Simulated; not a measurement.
# C_Zn in ZnO (P6_3mc): charge-transition levels and formation energies

Charge states of C_Zn in ZnO (P6_3mc), set against the band edges. Model: a cell of 72 host atoms with 1 Zn taken out and 1 C put in.

Calculated with an electronic-structure code; place-levels on r2SCAN runs: charge-transition levels and formation energies with image-charge correction and potential alignment at the atomic sites; PAW set soft_1.

Experimental background.

For ZnO, wurtzite (bulk crystal), “Band structure of ZnO from resonant x-ray emission spectroscopy” (2008, arxiv:0805.4641) quotes earlier work: band gap (fundamental direct gap at Gamma, experimental literature value) 3.4 eV [Rounded literature value quoted in passing for comparison with theory; sample, method and …].

### Step 1. The starting structure

The cell holds 72 atoms: 35 Zn, 36 O and 1 C. Its edges and angles: a = 9.705 Å, b = 9.705 Å, c = 10.424 Å, α = 90.0°, β = 90.0°, γ = 120.0°. It derives from ZnO (space group P6_3mc). Nearest the centre at fractional (0.444, 0.556, 0.500): C38 at 0.00 Å, O11 at 1.97 Å, O43 at 1.97 Å, O35 at 1.97 Å, O40 at 1.98 Å, Zn9 at 3.21 Å, Zn41 at 3.21 Å, Zn13 at 3.21 Å.

As a file:

```xyz
72
Lattice="9.7047 0.0000 0.0000 -4.8523 8.4045 0.0000 0.0000 0.0000 10.4244" Properties=species:S:1:pos:R:3 pbc="T T T"
Zn    1.6174    0.9338    2.6083
Zn    0.0000    1.8677    0.0022
O     1.6174    0.9338    4.5862
O     0.0000    1.8677    1.9801
Zn    1.6174    0.9338    7.8205
Zn    0.0000    1.8677    5.2144
O     1.6174    0.9338    9.7984
O     0.0000    1.8677    7.1923
Zn    0.0000    3.7353    2.6083
Zn   -1.6174    4.6692    0.0022
O     0.0000    3.7353    4.5862
O    -1.6174    4.6692    1.9801
Zn    0.0000    3.7353    7.8205
Zn   -1.6174    4.6692    5.2144
O     0.0000    3.7353    9.7984
O    -1.6174    4.6692    7.1923
Zn   -1.6174    6.5368    2.6083
Zn   -3.2349    7.4707    0.0022
O    -1.6174    6.5368    4.5862
O    -3.2349    7.4707    1.9801
Zn   -1.6174    6.5368    7.8205
Zn   -3.2349    7.4707    5.2144
O    -1.6174    6.5368    9.7984
O    -3.2349    7.4707    7.1923
Zn    4.8523    0.9338    2.6083
Zn    3.2349    1.8677    0.0022
O     4.8523    0.9338    4.5862
O     3.2349    1.8677    1.9801
Zn    4.8523    0.9338    7.8205
Zn    3.2349    1.8677    5.2144
O     4.8523    0.9338    9.7984
O     3.2349    1.8677    7.1923
Zn    3.2349    3.7353    2.6083
Zn    1.6174    4.6692    0.0022
O     3.2349    3.7353    4.5862
O     1.6174    4.6692    1.9801
Zn    3.2349    3.7353    7.8205
C     1.6174    4.6692    5.2144
O     3.2349    3.7353    9.7984
O     1.6174    4.6692    7.1923
Zn    1.6174    6.5368    2.6083
Zn    0.0000    7.4707    0.0022
O     1.6174    6.5368    4.5862
O     0.0000    7.4707    1.9801
Zn    1.6174    6.5368    7.8205
Zn    0.0000    7.4707    5.2144
O     1.6174    6.5368    9.7984
O     0.0000    7.4707    7.1923
Zn    8.0872    0.9338    2.6083
Zn    6.4698    1.8677    0.0022
O     8.0872    0.9338    4.5862
O     6.4698    1.8677    1.9801
Zn    8.0872    0.9338    7.8205
Zn    6.4698    1.8677    5.2144
O     8.0872    0.9338    9.7984
O     6.4698    1.8677    7.1923
Zn    6.4698    3.7353    2.6083
Zn    4.8523    4.6692    0.0022
O     6.4698    3.7353    4.5862
O     4.8523    4.6692    1.9801
Zn    6.4698    3.7353    7.8205
Zn    4.8523    4.6692    5.2144
O     6.4698    3.7353    9.7984
O     4.8523    4.6692    7.1923
Zn    4.8523    6.5368    2.6083
Zn    3.2349    7.4707    0.0022
O     4.8523    6.5368    4.5862
O     3.2349    7.4707    1.9801
Zn    4.8523    6.5368    7.8205
Zn    3.2349    7.4707    5.2144
O     4.8523    6.5368    9.7984
O     3.2349    7.4707    7.1923
```

Known beforehand: the electronic dielectric constant, (5.30, 5.30, 5.34), and the static one, (10.07, 10.07, 10.93), from a response run on this crystal (DFPT, PBEsol) at that run's own cell.

The cell's shortest repeat is 9.7 Å.

### Step 2. Charge states

Levels follow from differences of total energies between charge states, each relaxed by itself.

Each atom starts 0.05 Å or so off its site in a random direction: a symmetric start keeps its symmetry, and would miss off-centre moves and Jahn–Teller distortions. Forces are taken at one point at (¼, ¼, ¼). The cell holds 1 electron more than the neutral one, with a uniform background that keeps it neutral on the whole. The electron count is odd, so at least one spin is unpaired; this run locks the moment at 1 μB.

The sampling was tested on the host first: at the k-points planned (1x1x1 shifted 0.25 0.25 0.25) its energy lies -0.008 eV an atom from the dense-mesh value, under the bound of 0.02 eV set for this test; that bounds the host's error, not the defect's.

One of the inputs; charge, spin and start change from state to state.

The input, qm1_M1.relax/input.yaml:

```yaml
crystal:
  lattice:
    - [3.23489549, 0.0, 0.0]
    - [-1.61744775, 2.80150168, 0.0]
    - [0.0, 0.0, 5.2122085]
  atoms:
    - { symbol: Zn, position: [0.66666667, 0.33333333, 0.50041752] }
    - { symbol: Zn, position: [0.33333333, 0.66666667, 0.00041752] }
    - { symbol: O, position: [0.66666667, 0.33333333, 0.87989248] }
    - { symbol: O, position: [0.33333333, 0.66666667, 0.37989248] }
  supercell: [3, 3, 2]
  defects: [{ substitution: { at: 37, symbol: C } }]
total_charge: -1
basis:
  ecutwfc: 500
  xc_grid: 2
hamiltonian:
  xc: r2scan
  pseudopotentials: { kind: paw, paw: { folder: soft_1 } }
kpoints:
  mp_grid: { grid: [1, 1, 1], shift: [0.25, 0.25, 0.25] }
magnetization:
  spin_polarized: true
  initial_magnetization: 1
  spin_locking: { lock_magnetization: hard }
scf:
  occupations: { method: fixed }
  max_iter: 80
output:
  forces: true
  charged_corrections: { epsilon: [5.3, 5.3, 5.34], static_epsilon: [10.07, 10.07, 10.93] }
relax:
  f_tol: 0.02
  max_steps: 80
  random_displacement: { amplitude: 0.05, seed: 2531 }
checkpoint:
  write: "../qm1_M1.relax.run"
  compress: false
  write_wavefunctions: true
  write_every: 100000
```

Command:

```bash
dft run input.yaml --threads 4 --pin off --max-ram 15073MiB --backend cpu --events-out ev --progress --plain --runs-dir out
```

Defect states can disperse in a cell of this size, so the energy is taken again at a 2×2×2 shifted mesh, on the relaxed structure.

The run of this state that the levels use, under r2SCAN:

The input, qm1_M1.point/input.yaml:

```yaml
crystal:
  checkpoint: "../qm1_M1.relax.run"
  host: checkpoint
total_charge: -1
basis:
  ecutwfc: 500
  xc_grid: 2
hamiltonian:
  xc: r2scan
  pseudopotentials: { kind: paw, paw: { folder: soft_1 } }
kpoints:
  mp_grid: { grid: [2, 2, 2], shift: [0.5, 0.5, 0.5] }
magnetization:
  spin_polarized: true
  initial_magnetization: 1
  spin_locking: { lock_magnetization: hard }
scf:
  occupations: { method: fermi_dirac, width: 0.01 }
  max_iter: 80
output:
  forces: true
  eigenvalues: true
  charged_corrections:
    epsilon: [5.3, 5.3, 5.34]
    static_epsilon: [10.07, 10.07, 10.93]
    defect_position: [0.444444, 0.555556, 0.500209]
  eigenstates: { localisation: true }
  populations: true
  efg: {}
  band_densities: [{ bands: [v1, v1] }, { bands: [c1, c1] }]
  write_density: true
  write_potential: true
  volumetric_format: npy
checkpoint:
  read: "../qm1_M1.relax.run"
  write: "../qm1_M1.point.run"
  compress: false
  write_wavefunctions: false
  write_every: 100000
```

Relaxations under r2SCAN at one point at (¼, ¼, ¼); times on 4 threads of Arm Neoverse V1, shared host:

```
charge  moment (μB)  occupations    outcome  steps  largest displacement against the far atoms (Å)     time
    −1            1        fixed  converged     30                                            1.19   35 min
     0            0        fixed  converged     36                                            1.18   20 min
    +1            1        fixed  converged     12                                            0.55   16 min
    +2            0        fixed  converged     10                                            0.54  6.5 min
```

Single points under r2SCAN at a 2×2×2 shifted mesh; times on 4 threads of Arm Neoverse V1, shared host:

| charge | moment (μB) | occupations | outcome | time |
| --- | --- | --- | --- | --- |
| −1 | 1 | fermi-dirac | converged | 8.1 min |
| 0 | 0 | fermi-dirac | converged | 3.8 min |
| +1 | 1 | fermi-dirac | converged | 8.8 min |
| +2 | 0 | fermi-dirac | converged | 3.3 min |

Distances (Å) from C38 to the nearest atoms after relaxation with r2SCAN:

```csv
charge,moment (μB),1.,2.,3.,4.,5.,6.
−1,1,O 1.28,O 1.35,Zn 2.04,Zn 2.60,O 2.66,Zn 2.79
0,0,O 1.27,O 1.36,Zn 2.04,Zn 2.59,O 2.67,Zn 2.80
+1,1,O 1.43,O 1.43,O 1.44,O 1.45,Zn 3.14,Zn 3.14
+2,0,O 1.43,O 1.44,O 1.44,O 1.44,Zn 3.14,Zn 3.14
```

### Step 3. Levels against the band edges, r2SCAN

A charged cell interacts with its images and the background, and its potential has another zero than the host's. place-levels removes the first by a point-charge model, screened by the static dielectric constant since the ions have relaxed around the charge, and the second by comparing potentials at atoms far from the defect.

The host is a run of the defect-free crystal in the same cutoffs, grids and k-points, so that basis and sampling errors cancel in part in the differences. The host is run in a cell of 4 atoms on a matching mesh. Its band edges are searched through the zone by a band path, so the gap is smaller than, or equal to, that on the mesh. Chemical potentials are energies per atom of Zn (hcp) and C (diamond), run with the same functional and cutoff. Carbon is taken as diamond, which semilocal functionals can put about 0.1 eV an atom over graphite.

The input, levels.point.yaml:

```yaml
host:
  run: host.point.run
states: [qm1_M1.point.run, q0.point.run, qp1_M1.point.run, qp2.point.run]
geometry_from:
  qm1_M1.point.run: qm1_M1.relax.run
  q0.point.run: q0.relax.run
  qp1_M1.point.run: qp1_M1.relax.run
  qp2.point.run: qp2.relax.run
  host.point.run: host.relax.run
chemical_potentials:
  Zn:
    energy: -3325.676395
    dataset: "<sha256 of the dataset>"
  C:
    energy: -251.553391
    dataset: "<sha256 of the dataset>"
epsilon: [5.3, 5.3, 5.34]
static_epsilon: [10.07, 10.07, 10.93]
vertical:
  - { from: qm1_M1.point.run, to: qm1_M1.point_neutral.run }
  - { from: qp1_M1.point.run, to: qp1_M1.point_neutral.run }
  - { from: qp2.point.run, to: qp2.point_neutral.run }
```

Command:

```bash
dft place-levels levels.point.yaml -- --threads 4 --pin off --max-ram 15073MiB
```

Numbers of over 12 decimals in the logs are rounded to 6 here.

Output:

```text
[... repeated set-up lines and file paths are left out, and long positions are rounded to six places ...]
(+2/+1) 1.263 eV above the valence edge (+1.629 eV without the band-filling correction), in the conduction band
(+1/0) 2.566 eV above the valence edge (+2.200 eV without the band-filling correction), in the conduction band; not on the lower envelope
(0/-1) 1.261 eV above the valence edge (+2.463 eV without the band-filling correction), in the conduction band; not on the lower envelope
(+1/-1) 1.914 eV above the valence edge (+2.332 eV without the band-filling correction), in the conduction band: charges between them are lowest nowhere
formation energy of charge +2: +1.761 eV with the Fermi level at the valence edge
formation energy of charge +1: +3.023 eV with the Fermi level at the valence edge
formation energy of charge 0: +5.589 eV with the Fermi level at the valence edge
formation energy of charge -1: +6.850 eV with the Fermi level at the valence edge
vertical -1 to 0: no energy, since no alignment is typed
  the change from vertical[0].from (qm1_M1.point.run) to vertical[0].to (qm1_M1.point_neutral.run): by its potential at epsilon [5.3, 5.3, 5.34] it stands at 0.431 0.361 0.913, with an rms radius of about 5.8 Å (3.6 3.4 3.0 Å across the planes of the cell's [...]
vertical +1 to 0: no energy, since no alignment is typed
  the change from vertical[1].from (qp1_M1.point.run) to vertical[1].to (qp1_M1.point_neutral.run): by its potential at epsilon [5.3, 5.3, 5.34] it stands at 0.657 0.340 0.422, with an rms radius of about 5.7 Å (3.3 3.3 3.4 Å across the planes of the cell's [...]
vertical +2 to 0: no energy, since no alignment is typed
  the change from vertical[2].from (qp2.point.run) to vertical[2].to (qp2.point_neutral.run): by its potential at epsilon [5.3, 5.3, 5.34] it stands at 0.661 0.339 0.428, with an rms radius of about 5.7 Å (3.3 3.3 3.4 Å across the planes of the cell's [...]
  edges by r2scan, gap 1.235 eV; the host is sampled to repeats of 19.41 Å
  the defect's cells are sampled to repeats of 19.41 Å, like sampling
  charge +2: -137155.5292 eV with its correction of +0.500 eV, at epsilon [10.07, 10.07, 10.93], aligned at sites: -0.1684 eV, mean over 33 atomic sites at or beyond 4.85 Å from the defect at [0.4444, 0.5556, 0.5002], with +0.000000 for the charge's moments [...]
  charge +1: -137146.9828 eV with its correction of +0.118 eV, at epsilon [10.07, 10.07, 10.93], aligned at sites: -0.0908 eV, mean over 33 atomic sites at or beyond 4.85 Å from the defect at [0.4444, 0.5556, 0.5002], with +0.000000 for the charge's moments [...]
  charge 0: +0.000 eV for its dipole among its images, +0.104 omitted
  charge -1: -137128.4842 eV with its correction of +0.269 eV, at epsilon [10.07, 10.07, 10.93], aligned at sites: -0.0600 eV, mean over 33 atomic sites at or beyond 4.85 Å from the defect at [0.4444, 0.5556, 0.5002], with +0.024615 for the charge's moments [...]
  of states[3] (qp2.point.run): how wide its charge is, is not read beside other atoms or cores, and a band state would take no correction. [...]
  of states[2] (qp1_M1.point.run): how wide its charge is, is not read beside other atoms or cores, and a band state would take no correction. [...]
  of states[1] (q0.point.run): the far atoms show a dipole or second moment of the defect's charge, for which the correction takes or leaves out 0.104 eV: further moments aren't read, and the relaxed atoms' own pattern can pass for one, so compare a larger [...]
  of states[0] (qm1_M1.point.run): it parts from the run at its places by a charge that spreads by about 3.6 Å along one vector (1.5 Å or more is wide), by its potential at epsilon [5.3, 5.3, 5.34], taken for that of held ions (one typed too small widens it), [...]
  of vertical[0].from (qm1_M1.point.run): its moments are held at its close (magnetization.spin_locking), by a field of 0.252 eV a Bohr magneton, and its energy and levels are of the state that this holds: a run that lets them go can end lower; [...]
  of vertical[1].from (qp1_M1.point.run): its displacements don't fall off away from the defect: farther atoms stand 0.021 Å off the host's places. [...]
  of vertical[1].to (qp1_M1.point_neutral.run): its displacements don't fall off away from the defect: farther atoms stand 0.021 Å off the host's places. [...]
  of vertical[2].from (qp2.point.run): its displacements don't fall off away from the defect: farther atoms stand 0.023 Å off the host's places. [...]
  of vertical[2].to (qp2.point_neutral.run): its displacements don't fall off away from the defect: farther atoms stand 0.023 Å off the host's places. [...]
```

Elapsed: 0.54 s, on 4 threads of Arm Neoverse V1, shared host.

[end of part 1 of 2]

[Logs are printed without paths, hosts, clocks, repeated set-up lines and the standing remarks that a program may print on its own settings, such as how far it seeks lower states.]

[Hosts, paths, dates, database ids (printed as entryN), source tags and the programs' standing remarks are cut or masked in the printed files.]

[Where a table of states has a column of steps, it counts the stored structures, which are thinned; the runs took as many ionic steps or more.]

[A defect's name tells the site on which it was built; relaxed atoms can leave that site.]

[For some hosts the program warned that the k-mesh of the response run may be too coarse for force constants and the static dielectric constant; such warnings are not shown here.]
